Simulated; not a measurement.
# Preparing ZnO (P6_3mc) as a host crystal, part 3 of 3

Before any defect goes in: ZnO (P6_3mc) at rest, and how it screens a charge.

Plane-wave PAW DFT, r2SCAN; relaxation of the host's cell and atoms; PAW set soft_1 (the session's first sound run).

So far. Step 3 (Dielectric tensors of the host): The principal values of the electronic dielectric tensor are 5.30, 5.30 and 5.34. The principal values of the static dielectric tensor are 10.11, 10.11 and 10.97.

### Step 8. Defect free supercell at the quarter point

Level of this step: plane-wave PAW DFT, r2SCAN; single point of the defect-free host, a test of the k-point sampling; PAW set soft_1.

The supercell is run at one point off the zone centre, to see how far that sampling misses the dense mesh.

pristine.sampling_quarter/input.yaml reads:

```yaml
crystal:
  lattice:
    - [9.7046860791, 0.0, 0.0]
    - [-4.8523430396, 8.4045046803, 0.0]
    - [0.0, 0.0, 10.4244164997]
  atoms:
    - { symbol: Zn, position: [0.2222222222, 0.1111111111, 0.2502087556] }
    - { symbol: Zn, position: [0.1111111111, 0.2222222222, 0.0002087556] }
    - { symbol: O, position: [0.2222222222, 0.1111111111, 0.4399462444] }
    - { symbol: O, position: [0.1111111111, 0.2222222222, 0.1899462443] }
    - { symbol: Zn, position: [0.2222222222, 0.1111111111, 0.7502087556] }
    - { symbol: Zn, position: [0.1111111111, 0.2222222222, 0.5002087556] }
    - { symbol: O, position: [0.2222222222, 0.1111111111, 0.9399462444] }
    - { symbol: O, position: [0.1111111111, 0.2222222222, 0.6899462444] }
    - { symbol: Zn, position: [0.2222222222, 0.4444444444, 0.2502087556] }
    - { symbol: Zn, position: [0.1111111111, 0.5555555556, 0.0002087556] }
    - { symbol: O, position: [0.2222222222, 0.4444444444, 0.4399462444] }
    - { symbol: O, position: [0.1111111111, 0.5555555556, 0.1899462443] }
    - { symbol: Zn, position: [0.2222222222, 0.4444444444, 0.7502087556] }
    - { symbol: Zn, position: [0.1111111111, 0.5555555556, 0.5002087556] }
    - { symbol: O, position: [0.2222222222, 0.4444444444, 0.9399462444] }
    - { symbol: O, position: [0.1111111111, 0.5555555556, 0.6899462444] }
    - { symbol: Zn, position: [0.2222222222, 0.7777777778, 0.2502087556] }
    - { symbol: Zn, position: [0.1111111111, 0.8888888889, 0.0002087556] }
    - { symbol: O, position: [0.2222222222, 0.7777777778, 0.4399462444] }
    - { symbol: O, position: [0.1111111111, 0.8888888889, 0.1899462443] }
    - { symbol: Zn, position: [0.2222222222, 0.7777777778, 0.7502087556] }
    - { symbol: Zn, position: [0.1111111111, 0.8888888889, 0.5002087556] }
    - { symbol: O, position: [0.2222222222, 0.7777777778, 0.9399462444] }
    - { symbol: O, position: [0.1111111111, 0.8888888889, 0.6899462444] }
    - { symbol: Zn, position: [0.5555555556, 0.1111111111, 0.2502087556] }
    - { symbol: Zn, position: [0.4444444444, 0.2222222222, 0.0002087556] }
    - { symbol: O, position: [0.5555555556, 0.1111111111, 0.4399462444] }
    - { symbol: O, position: [0.4444444444, 0.2222222222, 0.1899462443] }
    - { symbol: Zn, position: [0.5555555556, 0.1111111111, 0.7502087556] }
    - { symbol: Zn, position: [0.4444444444, 0.2222222222, 0.5002087556] }
    - { symbol: O, position: [0.5555555556, 0.1111111111, 0.9399462444] }
    - { symbol: O, position: [0.4444444444, 0.2222222222, 0.6899462444] }
    - { symbol: Zn, position: [0.5555555556, 0.4444444444, 0.2502087556] }
    - { symbol: Zn, position: [0.4444444444, 0.5555555556, 0.0002087556] }
    - { symbol: O, position: [0.5555555556, 0.4444444444, 0.4399462444] }
    - { symbol: O, position: [0.4444444444, 0.5555555556, 0.1899462443] }
    - { symbol: Zn, position: [0.5555555556, 0.4444444444, 0.7502087556] }
    - { symbol: Zn, position: [0.4444444444, 0.5555555556, 0.5002087556] }
    - { symbol: O, position: [0.5555555556, 0.4444444444, 0.9399462444] }
    - { symbol: O, position: [0.4444444444, 0.5555555556, 0.6899462444] }
    - { symbol: Zn, position: [0.5555555556, 0.7777777778, 0.2502087556] }
    - { symbol: Zn, position: [0.4444444444, 0.8888888889, 0.0002087556] }
    - { symbol: O, position: [0.5555555556, 0.7777777778, 0.4399462444] }
    - { symbol: O, position: [0.4444444444, 0.8888888889, 0.1899462443] }
    - { symbol: Zn, position: [0.5555555556, 0.7777777778, 0.7502087556] }
    - { symbol: Zn, position: [0.4444444444, 0.8888888889, 0.5002087556] }
    - { symbol: O, position: [0.5555555556, 0.7777777778, 0.9399462444] }
    - { symbol: O, position: [0.4444444444, 0.8888888889, 0.6899462444] }
    - { symbol: Zn, position: [0.8888888889, 0.1111111111, 0.2502087556] }
    - { symbol: Zn, position: [0.7777777778, 0.2222222222, 0.0002087556] }
    - { symbol: O, position: [0.8888888889, 0.1111111111, 0.4399462444] }
    - { symbol: O, position: [0.7777777778, 0.2222222222, 0.1899462443] }
    - { symbol: Zn, position: [0.8888888889, 0.1111111111, 0.7502087556] }
    - { symbol: Zn, position: [0.7777777778, 0.2222222222, 0.5002087556] }
    - { symbol: O, position: [0.8888888889, 0.1111111111, 0.9399462444] }
    - { symbol: O, position: [0.7777777778, 0.2222222222, 0.6899462444] }
    - { symbol: Zn, position: [0.8888888889, 0.4444444444, 0.2502087556] }
    - { symbol: Zn, position: [0.7777777778, 0.5555555556, 0.0002087556] }
    - { symbol: O, position: [0.8888888889, 0.4444444444, 0.4399462444] }
    - { symbol: O, position: [0.7777777778, 0.5555555556, 0.1899462443] }
    - { symbol: Zn, position: [0.8888888889, 0.4444444444, 0.7502087556] }
    - { symbol: Zn, position: [0.7777777778, 0.5555555556, 0.5002087556] }
    - { symbol: O, position: [0.8888888889, 0.4444444444, 0.9399462444] }
    - { symbol: O, position: [0.7777777778, 0.5555555556, 0.6899462444] }
    - { symbol: Zn, position: [0.8888888889, 0.7777777778, 0.2502087556] }
    - { symbol: Zn, position: [0.7777777778, 0.8888888889, 0.0002087556] }
    - { symbol: O, position: [0.8888888889, 0.7777777778, 0.4399462444] }
    - { symbol: O, position: [0.7777777778, 0.8888888889, 0.1899462443] }
    - { symbol: Zn, position: [0.8888888889, 0.7777777778, 0.7502087556] }
    - { symbol: Zn, position: [0.7777777778, 0.8888888889, 0.5002087556] }
    - { symbol: O, position: [0.8888888889, 0.7777777778, 0.9399462444] }
    - { symbol: O, position: [0.7777777778, 0.8888888889, 0.6899462444] }
basis:
  ecutwfc: 500
  xc_grid: 2
hamiltonian:
  xc: r2scan
  pseudopotentials: { kind: paw, paw: { folder: soft_1 } }
kpoints:
  mp_grid: { grid: [1, 1, 1], shift: [0.25, 0.25, 0.25] }
scf:
  occupations: { method: fermi_dirac, width: 0.01 }
  max_iter: 100
  lower_state_search: "off"
checkpoint:
  write: "../pristine.sampling_quarter.run"
  compress: false
  write_wavefunctions: false
  write_every: 100000
```

Run with:

```sh
$ dft run input.yaml --threads 32 --pin off --max-ram 84787MiB --backend cuda --events-out ev --progress --plain --runs-dir out --max-vram 78GiB
```

Numbers of over 12 decimals in the logs are rounded to 6 here.

Log:

```text
[...]
GPU FFT provider: cuFFT
GPU libraries: cuBLAS 13.8.1, cuFFT 12.4.0, cuSOLVER 12.3.2
[...]
Crystal: 72 atoms, lattice volume = 850.248 Å³
Basis set: ecut = 500 eV, 21561 PW (Γ), exchange–correlation on 144×144×160 points (8 copies of the dense FFT grid, shifted against one another)
Bands: 396, of which v1, the nominal top of the filled ones, is band 324 counted from 1 (323 counted from 0)
Symmetry: 36 space group operations
k-points: 1
[...]
GPU buffer pool allocated for 414720 grid points (all kernels)
[...]
SCF iter   1: F=-140185.547005 eV  HF=-140235.937739 eV  |Δ(HF+E_count)|=         —  Δρ=1.24e-1  dr2=6.87e1  dr2_τ=1.53e0  Hψ=1690
[...]
SCF iter  10: F=-140218.126219 eV  HF=-140218.126219 eV  |Δ(HF+E_count)|=   6.78e-9  Δρ=1.64e-6  dr2=2.57e-8  dr2_τ=1.24e-9  Hψ=991
SCF 1 converged in 10 iterations: F = -140218.126219 eV  dr2 = 2.57e-8
[...]
SCF converged after 10 iterations
Free energy (F): -140218.126219 eV
[...]
Internal energy: -140218.126219 eV  (E = F + TS)
E sigma→0 (E₀):  -140218.126219 eV
Fermi energy:    8.111508 eV
[...]
```

The job ended after 1.9 s (1 × NVIDIA GB200 with 32 threads of Arm Neoverse V2, shared host; peak memory 1.3 GiB).

### Step 9. What came out

| Item | Value |
| --- | --- |
| primitive cell vectors, lengths | 3.235, 3.235, 5.212 Å |
| electronic dielectric constant | principal values (5.30, 5.30, 5.34) |
| static dielectric constant | principal values (10.11, 10.11, 10.97) |
| gap on the k-mesh of the response run (PBEsol) | 0.70 eV |
| supercell relaxed in its symmetry less the displaced and relaxed one | 0.001 eV |
| energy an atom at the zone centre alone less that on the dense mesh | 0.028 eV |
| energy an atom at one point at (¼, ¼, ¼) less that on the dense mesh | -0.008 eV |

**Reading.** Step 5: The energy fell by 1.493 eV from the randomly displaced start; the atoms end within 0.005 Å of the sites as typed, once the mean shift is taken out. The displaced cell ends within 0.01 eV of the symmetric one relaxed in its symmetry, so no lower structure shows in this supercell. The k-mesh can miss the band edges, so this gap is an upper bound at this level. All at zero temperature.

[Logs are printed without paths, hosts, clocks, repeated set-up lines and the standing remarks that a program may print on its own settings, such as how far it seeks lower states.]

[Hosts, paths, dates, database ids (printed as entryN), source tags and the programs' standing remarks are cut or masked in the printed files.]

[Runs of the host that timed out are not shown.]

[For some hosts the program warned that the k-mesh of the response run may be too coarse for force constants and the static dielectric constant; such warnings are not always shown.]

[The program warned that the k-mesh of a response run behind this text may be too coarse: force constants, and the static dielectric constant and all else formed from them, are not shown converged.]
